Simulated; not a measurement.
# Mg_Si (+1) in a 72-atom cell of SiO2 (P3_121)

Wanted: the geometry of Mg_Si at charge +1 in SiO2 (P3_121), and the states that it brings. We take a cell of 72 host atoms with 1 Si taken out and 1 Mg put in.

Calculated with an electronic-structure code; plane-wave PAW DFT, r2SCAN; relaxation and single points of a defect supercell at fixed charge in a uniform background.

## 1. The starting structure

The cell holds 72 atoms: 23 Si, 48 O and 1 Mg. Cell: a = 9.842 Å, b = 9.842 Å, c = 10.833 Å, α = 90.0°, β = 90.0°, γ = 120.0°. It derives from SiO2 (space group P3_121). Nearest the centre at fractional (0.266, 0.266, 0.500): Mg10 at 0.00 Å, O9 at 1.61 Å, O14 at 1.61 Å, O16 at 1.62 Å, O4 at 1.62 Å, Si30 at 3.06 Å, Si38 at 3.06 Å, Si12 at 3.06 Å. The cell carries charge +1.

Coordinates:

```xyz
72
Lattice="9.8422 0.0000 0.0000 -4.9211 8.5236 0.0000 0.0000 0.0000 10.8331" Properties=species:S:1:pos:R:3 pbc="T T T"
Si    1.3066    2.2631    0.0000
Si   -1.1539    1.9987    3.6110
Si    2.3079    0.0000    1.8055
O     0.3072    1.7610    4.2497
O     0.7818    3.6474    0.6387
O    -1.0891    3.1152    2.4442
O     1.3715    1.1466    1.1668
O     3.2424    0.6144    2.9723
O     2.7678    2.5008    4.7778
Mg    1.3066    2.2631    5.4165
Si   -1.1539    1.9987    9.0276
Si    2.3079    0.0000    7.2220
O     0.3072    1.7610    9.6663
O     0.7818    3.6474    6.0552
O    -1.0891    3.1152    7.8608
O     1.3715    1.1466    6.5833
O     3.2424    0.6144    8.3889
O     2.7678    2.5008   10.1944
Si   -1.1539    6.5249    0.0000
Si   -3.6145    6.2605    3.6110
Si   -0.1527    4.2618    1.8055
O    -2.1533    6.0228    4.2497
O    -1.6787    7.9092    0.6387
O    -3.5496    7.3770    2.4442
O    -1.0891    5.4084    1.1668
O     0.7818    4.8762    2.9723
O     0.3072    6.7626    4.7778
Si   -1.1539    6.5249    5.4165
Si   -3.6145    6.2605    9.0276
Si   -0.1527    4.2618    7.2220
O    -2.1533    6.0228    9.6663
O    -1.6787    7.9092    6.0552
O    -3.5496    7.3770    7.8608
O    -1.0891    5.4084    6.5833
O     0.7818    4.8762    8.3889
O     0.3072    6.7626   10.1944
Si    6.2277    2.2631    0.0000
Si    3.7672    1.9987    3.6110
Si    7.2290    0.0000    1.8055
O     5.2283    1.7610    4.2497
O     5.7029    3.6474    0.6387
O     3.8320    3.1152    2.4442
O     6.2926    1.1466    1.1668
O     8.1635    0.6144    2.9723
O     7.6889    2.5008    4.7778
Si    6.2277    2.2631    5.4165
Si    3.7672    1.9987    9.0276
Si    7.2290    0.0000    7.2220
O     5.2283    1.7610    9.6663
O     5.7029    3.6474    6.0552
O     3.8320    3.1152    7.8608
O     6.2926    1.1466    6.5833
O     8.1635    0.6144    8.3889
O     7.6889    2.5008   10.1944
Si    3.7672    6.5249    0.0000
Si    1.3066    6.2605    3.6110
Si    4.7684    4.2618    1.8055
O     2.7678    6.0228    4.2497
O     3.2424    7.9092    0.6387
O     1.3715    7.3770    2.4442
O     3.8320    5.4084    1.1668
O     5.7029    4.8762    2.9723
O     5.2283    6.7626    4.7778
Si    3.7672    6.5249    5.4165
Si    1.3066    6.2605    9.0276
Si    4.7684    4.2618    7.2220
O     2.7678    6.0228    9.6663
O     3.2424    7.9092    6.0552
O     1.3715    7.3770    7.8608
O     3.8320    5.4084    6.5833
O     5.7029    4.8762    8.3889
O     5.2283    6.7626   10.1944
```

Screening for the image-charge correction: ε∞ = (2.49, 2.49, 2.52), ε0 = (4.64, 4.64, 4.86), computed on the host (DFPT, PBEsol, on the r2SCAN cell), and a cell off the functional's own equilibrium shifts the ionic part.

The cell's shortest repeat is 9.8 Å.

The run is spin-polarised, with the moment locked to 3 μB.

## 2. Geometry, r2SCAN

Each atom starts 0.05 Å or so off its site in a random direction: a symmetric start keeps its symmetry, and would miss off-centre moves and Jahn–Teller distortions. Forces are taken at one point at (¼, ¼, ¼). The cell holds 1 electron fewer than the neutral one, with a uniform background that keeps it neutral on the whole. The moment is locked at 3 μB to get this spin state; other moments, where tried, are runs of their own.

File qp1_M3.relax/input.yaml:

```yaml
crystal:
  lattice:
    - [4.92110207, 0.0, 0.0]
    - [-2.46055103, 4.2617994, 0.0]
    - [0.0, 0.0, 5.41653476]
  atoms:
    - { symbol: Si, position: [0.53102872, 0.53102872, 0.0] }
    - { symbol: Si, position: [0.0, 0.46897128, 0.66666667] }
    - { symbol: Si, position: [0.46897128, 0.0, 0.33333333] }
    - { symbol: O, position: [0.26903805, 0.413213, 0.78458424] }
    - { symbol: O, position: [0.586787, 0.85582505, 0.11791757] }
    - { symbol: O, position: [0.14417495, 0.73096195, 0.4512509] }
    - { symbol: O, position: [0.413213, 0.26903805, 0.21541576] }
    - { symbol: O, position: [0.73096195, 0.14417495, 0.5487491] }
    - { symbol: O, position: [0.85582505, 0.586787, 0.88208243] }
  supercell: [2, 2, 2]
  defects: [{ substitution: { at: 9, symbol: Mg } }]
total_charge: 1
basis:
  ecutwfc: 500
  xc_grid: 2
hamiltonian:
  xc: r2scan
  pseudopotentials: { kind: paw, paw: { folder: soft_1 } }
kpoints:
  mp_grid: { grid: [1, 1, 1], shift: [0.25, 0.25, 0.25] }
magnetization:
  spin_polarized: true
  initial_magnetization: 3
  spin_locking: { lock_magnetization: hard }
scf:
  occupations: { method: fixed }
  max_iter: 80
output:
  forces: true
  charged_corrections: { epsilon: [2.49, 2.49, 2.52], static_epsilon: [4.64, 4.64, 4.86] }
relax:
  f_tol: 0.02
  max_steps: 80
  random_displacement: { amplitude: 0.05, seed: 7387 }
checkpoint:
  write: "../qp1_M3.relax.run"
  compress: false
  write_wavefunctions: true
  write_every: 100000
```

Started as:

```bash
$ dft run input.yaml --threads 8 --pin off --max-ram 15073MiB --backend cpu --events-out ev --progress --plain --runs-dir out
```

Numbers of over 12 decimals in the logs are rounded to 6 here.

The log of the run:

```text
[... repeated set-up lines and file paths are left out, and long positions are rounded to six places ...]
Warning: This run holds its total moment fixed (magnetization.spin_locking.lock_magnetization: hard) and mixes its density by anderson or broyden (scf.mixing.algorithm, typed or taken by auto). [...]
Engine: dft, x86_64-unknown-linux-gnu
Pseudopotentials: kind: paw
Pseudopotential: Si, paw, valence charge 4, recommended cutoff 500 eV (meta_gga), soft_1/Si.paw
Pseudopotential: O, paw, valence charge 6, recommended cutoff 500 eV (meta_gga), soft_1/O.paw
Pseudopotential: Mg, paw, valence charge 10, recommended cutoff 500 eV (meta_gga), soft_1/Mg.paw
Functional definition: r2SCAN
  parameter k0 = 0.174
  parameter k1 = 0.065
  parameter a1 = 4.9479
  exchange = r2scan_x(k0 = k0, k1 = k1, a1 = a1)
  correlation = r2scan_c
Crystal: 72 atoms, lattice volume = 908.797 Å³
Basis set: ecut = 500 eV, 23025 PW (Γ), exchange–correlation on 144×144×160 points (8 copies of the dense FFT grid, shifted against one another)
Bands: 268, of which v1, the nominal top of the filled ones, is band 195 counted from 1 (194 counted from 0)
Symmetry: 1 space group operations
k-points: 1
Non-local potential: Si, projectors of the file, l = 0: 2, l = 1: 2, l = 2: 1
Non-local potential: O, projectors of the file, l = 0: 2, l = 1: 2, l = 2: 1
Non-local potential: Mg, projectors of the file, l = 0: 3, l = 1: 2, l = 2: 1
PAW form: soft (Blöchl's): semilocal exchange-correlation on the pseudo side does not see the compensation charge
PAW frozen core: Si, regenerated for the run's functional (the file was generated under x = pbe(κ = 0.804, μ = 0.219515), c = pbe(β = 0.066725))
PAW frozen core: O, regenerated for the run's functional (the file was generated under x = pbe(κ = 0.804, μ = 0.219515), c = pbe(β = 0.066725))
PAW frozen core: Mg, regenerated for the run's functional (the file was generated under x = pbe(κ = 0.804, μ = 0.219515), c = pbe(β = 0.066725))
PAW one-centre angular grid: Si, 302 points (default); XC on 160 Gauss nodes
PAW one-centre angular grid: O, 302 points (default); XC on 160 Gauss nodes
PAW one-centre angular grid: Mg, 302 points (default); XC on 224 Gauss nodes
Initial density: superposition of atomic densities (chi_scale 0.1, normalization cell, long waves kept (reshape's long-wave potential 0.31 eV rms))
Starting moments: Σ|m| = 3 μB on 72 of 72 sites
Initial wavefunctions: pseudopotential atomic-orbital guess
Functional: x = r2scan, c = r2scan; τ floored in thin density (d = 2e-4 eV/Å³)
SCF iter   1: F=—  HF=-44034.990789 eV  |F-HF|=—  |Δ(HF+E_count)|=         —  Δρ=6.82e-2 (↑6.82e-2 ↓6.77e-2)  dr2=1.73e2  dr2_τ=4.13e0  dr2_m=6.64e-1  M=3.000 μB ∫|m|=3.055 μB  β_m=1.20  ethr=3.10e-3  ⟨swp⟩=5.0  Hψ=1736  notcnv=0  defer=140
preconditioner: auto → Resta (q_TF=auto, 2.368 Å⁻¹)  ε∞=2.6  [insulator: Δε(μ)=0.035 eV  Ē_g=19.035 eV  n_scr=212 (ndim 8)  ℏωp=24.0 eV  f_vac=0.005  ε∞_Penn≈2.6]
spin=Collinear: Resta preconditioning applied to the charge; magnetization (m = ρ↑ − ρ↓) channel mixes plain (no charge-response kernel on spin).
SCF iter   2: F=—  HF=-44000.508932 eV  |F-HF|=—  |Δ(HF+E_count)|=    3.45e1  Δρ=4.37e-2 (↑3.34e-2 ↓4.37e-2)  dr2=4.44e1  dr2_τ=7.51e-1  dr2_m=2.33e0  M=3.000 μB ∫|m|=3.664 μB  β_m=1.20  ethr=3.10e-3  ⟨swp⟩=3.0  Hψ=955  notcnv=0  defer=140  κ⁻¹=1.0e0(r=1)
SCF iter   3: F=—  HF=-43996.690402 eV  |F-HF|=—  |Δ(HF+E_count)|=    3.82e0  Δρ=2.68e-2 (↑2.10e-2 ↓2.68e-2)  dr2=1.31e1  dr2_τ=2.91e-1  dr2_m=1.17e0  M=3.000 μB ∫|m|=3.442 μB  β_m=1.20  ethr=3.10e-3  ⟨swp⟩=2.5  Hψ=950  notcnv=0  defer=140  κ⁻¹=3.2e-1(r=2)
SCF iter   4: F=—  HF=-43997.446592 eV  |F-HF|=—  |Δ(HF+E_count)|=   7.56e-1  Δρ=1.63e-2 (↑1.45e-2 ↓1.63e-2)  dr2=5.74e0  dr2_τ=1.09e-1  dr2_m=2.04e-1  M=3.000 μB ∫|m|=3.370 μB  β_m=1.20  ethr=3.10e-3  ⟨swp⟩=2.5  Hψ=722  notcnv=0  defer=141  κ⁻¹=6.3e-2(r=3)
SCF iter   5: F=—  HF=-43997.891490 eV  |F-HF|=—  |Δ(HF+E_count)|=   4.45e-1  Δρ=1.48e-2 (↑9.85e-3 ↓1.48e-2)  dr2=3.31e0  dr2_τ=7.78e-2  dr2_m=2.84e-1  M=3.000 μB ∫|m|=3.402 μB  β_m=1.20  ethr=1.48e-3  ⟨swp⟩=2.0  Hψ=846  notcnv=0  defer=141  κ⁻¹=2.9e-2(r=4)
SCF iter   6: F=—  HF=-43998.010826 eV  |F-HF|=—  |Δ(HF+E_count)|=   1.19e-1  Δρ=7.95e-3 (↑6.80e-3 ↓7.95e-3)  dr2=9.30e-1  dr2_τ=2.19e-2  dr2_m=4.23e-2  M=3.000 μB ∫|m|=3.344 μB  β_m=1.20  ethr=8.51e-4  ⟨swp⟩=2.0  Hψ=500  notcnv=0  defer=142  κ⁻¹=6.6e-3(r=5)
SCF iter   7: F=—  HF=-43998.152850 eV  |F-HF|=—  |Δ(HF+E_count)|=   1.42e-1  Δρ=5.43e-3 (↑3.68e-3 ↓5.43e-3)  dr2=4.54e-1  dr2_τ=1.05e-2  dr2_m=4.07e-2  M=3.000 μB ∫|m|=3.363 μB  β_m=1.20  ethr=2.39e-4  ⟨swp⟩=2.0  Hψ=857  notcnv=0  defer=142  κ⁻¹=5.4e-3(r=6)
SCF iter   8: F=—  HF=-43998.204785 eV  |F-HF|=—  |Δ(HF+E_count)|=   5.19e-2  Δρ=3.60e-3 (↑1.92e-3 ↓3.60e-3)  dr2=1.81e-1  dr2_τ=4.31e-3  dr2_m=2.27e-2  M=3.000 μB ∫|m|=3.346 μB  β_m=1.20  ethr=1.17e-4  ⟨swp⟩=2.5  Hψ=653  notcnv=0  defer=143  κ⁻¹=2.8e-3(r=7)
SCF iter   9: F=—  HF=-43998.227159 eV  |F-HF|=—  |Δ(HF+E_count)|=   2.24e-2  Δρ=2.12e-3 (↑1.36e-3 ↓2.12e-3)  dr2=7.98e-2  dr2_τ=9.56e-4  dr2_m=4.68e-3  M=3.000 μB ∫|m|=3.343 μB  β_m=1.20  ethr=4.64e-5  ⟨swp⟩=2.5  Hψ=703  notcnv=0  defer=143  κ⁻¹=1.3e-4(r=8)
SCF iter  10: F=—  HF=-43998.236046 eV  |F-HF|=—  |Δ(HF+E_count)|=   8.89e-3  Δρ=1.81e-3 (↑8.98e-4 ↓1.81e-3)  dr2=5.31e-2  dr2_τ=9.48e-4  dr2_m=4.71e-3  M=3.000 μB ∫|m|=3.341 μB  β_m=1.20  ethr=2.05e-5  ⟨swp⟩=2.5  Hψ=707  notcnv=0  defer=143  κ⁻¹=2.7e-4(r=8)
SCF iter  11: F=—  HF=-43998.238127 eV  |F-HF|=—  |Δ(HF+E_count)|=   2.08e-3  Δρ=1.27e-3 (↑6.98e-4 ↓1.27e-3)  dr2=2.40e-2  dr2_τ=3.95e-4  dr2_m=2.16e-3  M=3.000 μB ∫|m|=3.341 μB  β_m=1.20  ethr=1.37e-5  ⟨swp⟩=2.0  Hψ=556  notcnv=0  defer=143  κ⁻¹=5.7e-4(r=8)
SCF iter  12: F=—  HF=-43998.239921 eV  |F-HF|=—  |Δ(HF+E_count)|=   1.79e-3  Δρ=8.59e-4 (↑4.84e-4 ↓8.59e-4)  dr2=1.06e-2  dr2_τ=2.25e-4  dr2_m=1.11e-3  M=3.000 μB ∫|m|=3.339 μB  β_m=1.20  ethr=6.17e-6  ⟨swp⟩=2.5  Hψ=708  notcnv=0  defer=143  κ⁻¹=5.6e-4(r=8)
SCF iter  13: F=—  HF=-43998.241551 eV  |F-HF|=—  |Δ(HF+E_count)|=   1.63e-3  Δρ=3.79e-4 (↑2.57e-4 ↓3.79e-4)  dr2=2.43e-3  dr2_τ=3.89e-5  dr2_m=1.60e-4  M=3.000 μB ∫|m|=3.339 μB  β_m=1.20  ethr=2.72e-6  ⟨swp⟩=2.0  Hψ=704  notcnv=0  defer=143  κ⁻¹=2.8e-4(r=8)
SCF iter  14: F=—  HF=-43998.242894 eV  |F-HF|=—  |Δ(HF+E_count)|=   1.34e-3  Δρ=2.99e-4 (↑1.10e-4 ↓2.99e-4)  dr2=1.31e-3  dr2_τ=2.58e-5  dr2_m=1.57e-4  M=3.000 μB ∫|m|=3.339 μB  β_m=1.20  ethr=6.25e-7  ⟨swp⟩=2.0  Hψ=685  notcnv=0  defer=141  κ⁻¹=4.3e-4(r=8)
[...]
iter 1 solved again at ethr=8.13e-11 eV; its pass at ethr=3.10e-3 eV (dr2=3.16e-7 eV) is discarded
SCF iter   1: F=—  HF=-44004.877658 eV  |F-HF|=—  |Δ(HF+E_count)|=         —  Δρ=4.93e-6 (↑3.64e-6 ↓4.93e-6)  dr2=3.17e-7  dr2_τ=4.90e-9  dr2_m=1.09e-8  M=3.000 μB ∫|m|=3.369 μB  β_m=1.20  ethr=8.13e-11  ⟨swp⟩=1.0  Hψ=1220  notcnv=0  defer=139
SCF iter   2: F=—  HF=-44004.877658 eV  |F-HF|=—  |Δ(HF+E_count)|=   9.49e-8  Δρ=3.89e-6 (↑2.97e-6 ↓3.89e-6)  dr2=2.00e-7  dr2_τ=2.33e-9  dr2_m=3.52e-9  M=3.000 μB ∫|m|=3.369 μB  β_m=1.20  ethr=8.13e-11  ⟨swp⟩=2.0  Hψ=453  notcnv=0  defer=139  κ⁻¹=1.0e0(r=1)
SCF iter   3: F=—  HF=-44004.877659 eV  |F-HF|=—  |Δ(HF+E_count)|=   1.25e-7  Δρ=4.19e-6 (↑2.01e-6 ↓4.19e-6)  dr2=2.64e-7  dr2_τ=2.98e-9  dr2_m=1.97e-8  M=3.000 μB ∫|m|=3.369 μB  β_m=1.20  ethr=5.15e-11  ⟨swp⟩=2.0  Hψ=695  notcnv=0  defer=139  κ⁻¹=3.7e-2(r=2)
SCF iter   4: F=—  HF=-44004.877659 eV  |F-HF|=—  |Δ(HF+E_count)|=  8.88e-10  Δρ=4.09e-6 (↑2.01e-6 ↓4.09e-6)  dr2=2.53e-7  dr2_τ=2.78e-9  dr2_m=1.80e-8  M=3.000 μB ∫|m|=3.369 μB  β_m=1.20  ethr=5.15e-11  ⟨swp⟩=1.0  Hψ=397  notcnv=0  defer=139  κ⁻¹=1.1e-4(r=3)
SCF iter   5: F=—  HF=-44004.877659 eV  |F-HF|=—  |Δ(HF+E_count)|=   7.11e-8  Δρ=3.85e-6 (↑1.27e-6 ↓3.85e-6)  dr2=2.29e-7  dr2_τ=3.43e-9  dr2_m=2.22e-8  M=3.000 μB ∫|m|=3.369 μB  β_m=1.20  ethr=5.15e-11  ⟨swp⟩=2.0  Hψ=717  notcnv=0  defer=139  κ⁻¹=8.0e-6(r=4)
SCF iter   6: F=-44004.877659 eV  HF=-44004.877659 eV  |F-HF|=3.65e-8  |Δ(HF+E_count)|=   4.39e-9  Δρ=2.16e-6 (↑8.85e-7 ↓2.16e-6)  dr2=6.57e-8  dr2_τ=9.60e-10  dr2_m=6.69e-9  M=3.000 μB ∫|m|=3.369 μB  ethr=2.57e-11  ⟨swp⟩=2.0  Hψ=1295  notcnv=0
SCF 11 converged in 6 iterations: F = -44004.877659 eV  dr2 = 6.57e-8
relax step  11: F+E_penalty+E_count = -44004.87765854 eV  Δ(F+E_penalty+E_count) = -9.120e-8 eV  max|allowed force component| = 1.518e-2 eV/Å  Δτ_max = 0.0000 Å  (6 SCF iters, accepted)
NSCF: frozen V_eff on 1 k-points
the band table was solved once a step of the walk had ended and its energy, with any forces and stress, was formed, with the checks that follow a solve (2905 applications of the Hamiltonian). They found nothing against the state; [...]
iter 1 solved again at ethr=1.67e-11 eV; its pass at ethr=3.10e-3 eV (dr2=6.50e-8 eV) is discarded
SCF iter   1: F=—  HF=-44004.877659 eV  |F-HF|=—  |Δ(HF+E_count)|=         —  Δρ=2.16e-6 (↑8.81e-7 ↓2.16e-6)  dr2=6.55e-8  dr2_τ=9.57e-10  dr2_m=6.70e-9  M=3.000 μB ∫|m|=3.369 μB  β_m=1.20  ethr=1.67e-11  ⟨swp⟩=1.0  Hψ=1494  notcnv=0
SCF iter   2: F=-44004.877659 eV  HF=-44004.877659 eV  |F-HF|=1.08e-9  |Δ(HF+E_count)|=   3.83e-9  Δρ=8.79e-7 (↑8.79e-7 ↓8.55e-7)  dr2=1.47e-8  dr2_τ=2.63e-10  dr2_m=6.06e-10  M=3.000 μB ∫|m|=3.369 μB  ethr=1.67e-11  ⟨swp⟩=3.5  Hψ=1268  notcnv=0
SCF 12 converged in 2 iterations: F = -44004.877659 eV  dr2 = 1.47e-8
NSCF: frozen V_eff on 1 k-points
the band table was solved once a step of the walk had ended and its energy, with any forces and stress, was formed, with the checks that follow a solve (1855 applications of the Hamiltonian). They found nothing against the state; [...]
SCF converged after 2 iterations
Stability not checked: this state was not tested for a lower state beside it, because the mixer in use, unlike msr1, does not test its closes by its own steps (another_mixer; see scf.mixing.algorithm and scf.lower_state_search)
Magnetization: 3.0000 μB (196.0000 up, 193.0000 down)
Absolute magnetization: 3.3694 μB (∫|ρ↑−ρ↓|, with the PAW one-centre terms)
Spin contamination: 0.0172 ħ² per cell (⟨S²⟩ above its minimum at these occupations)
Per-site moments (μB) at R_I (Å): [(-0.000108761, 0.666637), (-0.00260325, 0.662184), (-7.689600638043838e-5, 0.663844), [... 69 left out ...]
Free energy (F): -44004.877659 eV
Harris-Foulkes:  -44004.877659 eV  (|F-HF|=1.08e-9)
Internal energy: -44004.877659 eV  (E = F + TS)
E sigma→0 (E₀):  -44004.877659 eV
Fermi energy:    2.237784 (↑ 1.970795, ↓ 2.237784) eV
--- Per-component energies (eV) ---
  E_band       = -2298.182094
  E_kinetic    = 9395.894299
  E_local      = -25046.817015  (includes V_loc(G=0)·N_el)
  E_nonlocal   = 3165.067629
  E_hartree    = 9151.911517
  E_xc         = -4679.941696
  E_vxc        = -6188.109166  (∫ρ·V_xc dr)
  E_paw        = -20183.192121  (= ΣΔE_a)
  E_vpaw       = -2316.443161  (= ΣTr[D̂ρ^β])
  E_aug_tail   = 0.013484  (compensation charges beyond the density's cutoff)
  E_vtau       = 388.388808  (kinetic-family band-sum trace: ∫τ·v_τ [+ j·A + Jᵃ·Aᵃ] dr)
  E_ewald      = -15804.496413
  E_core_change = -3.317343  (= ΣΔE_core)
  E_smearing   = -0.000000  (= −TS)
  E_closure    = 0.000000  (closes the sum)
  E_deformation_potential = 11.840971  (in the stress; not in F)
  Σ components = -44004.877659   (vs F -44004.877659, Δ=0.00e0)
--- Forces (eV/Å), atoms counted from 1 ---
  atom   1  Si     0.00064954    -0.00119059    -0.00106802
  atom   2  Si     0.00288790    -0.00454438    -0.00533025
  [... 1 atom left out ...]
  atom   4  O     -0.00756337    -0.00078297    -0.00333916
  [... 4 atoms left out ...]
  atom   9  O     -0.00031934     0.00185314     0.00117579
  atom  10  Mg     0.01257020    -0.00247186     0.00671045
  [... 1 atom left out ...]
  atom  12  Si    -0.00607051     0.00847124    -0.00953221
  [... 1 atom left out ...]
  atom  14  O      0.00396995     0.00108699    -0.00873226
  [... 1 atom left out ...]
  atom  16  O     -0.00106848     0.00841464     0.00172532
  [... 13 atoms left out ...]
  atom  30  Si    -0.01464231    -0.00005881     0.01051931
  [... 1 atom left out ...]
  atom  32  O      0.00539735    -0.00446408     0.00325525
  [... 5 atoms left out ...]
  atom  38  Si    -0.00777179     0.00399987     0.00926131
  [... 34 atoms left out ...]
  max |Σ_I F_I| component: 1.06e-3 eV/Å
--- Charged-cell corrections in eV (Makov–Payne, q = +1.000 e, ε = [4.640, 4.640, 4.860]) ---
  F (periodic)     = -44004.877659  (uncorrected; the corrections below are reported, never added to it)
  E_corr1          = +0.447975  (monopole, q²α_M/2ε̄L, of the cell on which ε is isotropic)
  F Makov-Payne    = -44004.429684  (F + E_corr1; no measured alignment; for a localised charge, not one spread in a band: unchecked)
  no potential alignment in this run, which stands beside a crystal: run the host's input off dft write-host-input, and read the two finished runs by dft place-levels (neither reads a slab, a wire or a sheet, whose cell leaves a vacuum)
--- Band table (eV) ---
  k-point 0 ↑: bands = ["-72.3222", "-37.4631", "-37.4326", "-37.4285", [... 260 left out ...] "14.8756", "14.9484", "14.9710", "15.0314"]
  k-point 0 ↓: bands = ["-72.3282", "-37.4705", "-37.4415", "-37.4364", [... 260 left out ...] "14.9194", "14.9692", "15.0043", "15.0558"]
--- Relaxed structure (11 steps of the walk, 11 accepted, 0 SCFs on fresh bases) ---
  F+E_penalty+E_count = -44004.87765854 eV   max|allowed force component| = 1.518e-2 eV/Å
  atoms:
    - { symbol: Si, position: [0.273262, 0.273978, 4.645017251070996e-6] }
    - { symbol: Si, position: [-0.004580, 0.225611, 0.326972] }
    [... 1 atom left out ...]
    - { symbol: O, position: [0.135490, 0.197582, 0.373762] }
    [... 4 atoms left out ...]
    - { symbol: O, position: [0.482410, 0.318841, 0.430624] }
    - { symbol: Mg, position: [0.288401, 0.289631, 0.499690] }
    [... 1 atom left out ...]
    - { symbol: Si, position: [0.225240, -0.003198, 0.673017] }
    [... 1 atom left out ...]
    - { symbol: O, position: [0.318149, 0.483522, 0.569476] }
    [... 1 atom left out ...]
    - { symbol: O, position: [0.197279, 0.136699, 0.625788] }
    [... 13 atoms left out ...]
    - { symbol: Si, position: [0.224195, 0.520375, 0.678434] }
    [... 1 atom left out ...]
    - { symbol: O, position: [0.290449, 0.939792, 0.557749] }
    [... 5 atoms left out ...]
    - { symbol: Si, position: [0.519441, 0.224825, 0.321827] }
    [... 34 atoms left out ...]
```

Elapsed: 3.5 min, on 8 threads of Intel Xeon Platinum 8223CL at 3.00GHz (Skylake/Cascade Lake), shared host; peak memory 3.8 GiB; 26 min of CPU time.

Relaxation path:

| step | energy less that of the first step (eV) | largest force component (eV/Å) |
| --- | --- | --- |
| 1 | 0.0000 | 8.6791 |
| 2 | -3.6639 | 4.7997 |
| 3 | -6.0407 | 1.7642 |
| 4 | -6.5782 | 0.2363 |
| 5 | -6.6085 | 0.2321 |
| 6 | -6.6261 | 0.0984 |
| 7 | -6.6284 | 0.1430 |
| 8 | -6.6287 | 0.1043 |
| 9 | -6.6332 | 0.0513 |
| 10 | -6.6346 | 0.0151 |
| 11 | -6.6346 | 0.0152 |

The atoms that moved most (Å, from the sites as typed, ahead of the random displacement, the mean shift of all atoms taken out):

| atom | dx | dy | dz | length |
| --- | --- | --- | --- | --- |
| O14 | -0.024 | 0.472 | 0.113 | 0.486 |
| O9 | 0.417 | 0.215 | -0.114 | 0.483 |
| Si30 | -0.195 | 0.172 | 0.127 | 0.290 |
| Si38 | 0.245 | -0.084 | -0.125 | 0.288 |
| O40 | 0.199 | -0.122 | -0.060 | 0.241 |
| O34 | -0.203 | 0.114 | 0.060 | 0.241 |
| Mg10 | 0.113 | 0.204 | -0.004 | 0.233 |
| O4 | 0.060 | -0.079 | -0.201 | 0.224 |

The largest force component ends at 0.0152 eV/Å, within the tolerance of 0.02 eV/Å. The energy fell by 6.63 eV, counted from the randomly displaced start.

Neighbours of Mg10 at the end:

| atom | distance (Å) |
| --- | --- |
| O4 | 1.893 |
| O16 | 1.894 |
| O9 | 1.934 |
| O14 | 1.934 |
| Si2 | 3.224 |
| Si12 | 3.229 |
| Si38 | 3.277 |
| Si30 | 3.277 |

[end of part 1 of 2]

[Logs are printed without paths, hosts, clocks, repeated set-up lines and the standing remarks that a program may print on its own settings, such as how far it seeks lower states.]

[Hosts, paths, dates, database ids (printed as entryN), source tags and the programs' standing remarks are cut or masked in the printed files.]

[A defect's name tells the site on which it was built; relaxed atoms can leave that site.]

[For some hosts the program warned that the k-mesh of the response run may be too coarse for force constants and the static dielectric constant; such warnings are not shown here.]
